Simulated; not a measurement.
## BAs (F-43m): ε∞ along the axis against strain, fitted and tested on a withheld row

System: BAs (F-43m), 1 B and 1 As in the cell. From the study “BAs (F-43m) under biaxial strain in the (111) plane”.

Method: DFT LDA, scalar-relativistic, plane waves, PAW; PAW set soft_1. Settings shared by all rows: cutoff 420 eV. The PAW files were made for PBE; the program adapts parts of them to the functional of the run, but their partial waves stay those of PBE, an approximation that was not tested in this session. Only the zone centre was solved, so an instability at another wavevector cannot show here.

Stress is positive in compression; energies are extrapolated to zero smearing, and E0 is that at rest; the axis is the normal of the plane; the edges not held and the atoms are relaxed in each cell.

Computed values, one withheld:

```csv
strain (%),ε∞ along the axis
-4,?
-3,9.9120
-2,9.8165
-1,9.7298
0,9.6578
1,9.5868
2,9.5317
3,9.4881
4,9.4555
```

Fit the rows given and predict the ε∞ along the axis at strain = -4 %.

**Law.** No simple law fixes how ε∞ follows the strain; it is smooth while the state stays the same, so a cubic is fitted. In symbols, ε∞ = c0 + c1 x + c2 x² + c3 x³, x in %.

**Fit.** Least squares on 8 rows gives c0 = 9.65467, c1 = -0.071677, c2 = 0.0050012 and c3 = 1.1667e-4.

```csv
strain (%),computed,fit,computed − fit
-3,9.9120,9.91156,0.00044
-2,9.8165,9.81710,-0.00060
-1,9.7298,9.73123,-0.00143
0,9.6578,9.65467,0.00313
1,9.5868,9.58811,-0.00131
2,9.5317,9.53225,-0.00055
3,9.4881,9.48780,0.00030
4,9.4555,9.45545,0.00005
```

At zero strain ε∞ changes by -0.742 % for each percent of strain.

**Prediction.** At strain = -4 % the law predicts 10.01393. The computed value is 10.0150, 0.00107 above the prediction (under 0.1 % of it). The row lies beyond the fitted rows, so this is an extrapolation. The miss is smaller than the rms residual of the fit, 0.00135.

Measured cost of this study's runs, whether or not they are used above (LDA, BAs, 2 atoms, cutoff 420 eV), all on 4 threads of Intel Xeon at 2.50GHz (Skylake/Cascade Lake), shared host:

| run | k-mesh | runs | wall time |
| --- | --- | --- | --- |
| cell relaxation | 10×10×10 | 1 | 11 s |
| cell relaxation | 12×12×12 | 9 | 10 to 24 s each |
| DFPT phonons | 12×12×12 | 9 | 62 to 73 s each |

[Logs are printed without paths, hosts, clocks, repeated set-up lines and the standing remarks that a program may print on its own settings, such as how far it seeks lower states.]

[Hosts, paths, dates, database ids (printed as entryN), source tags and the programs' standing remarks are cut or masked in the printed files.]
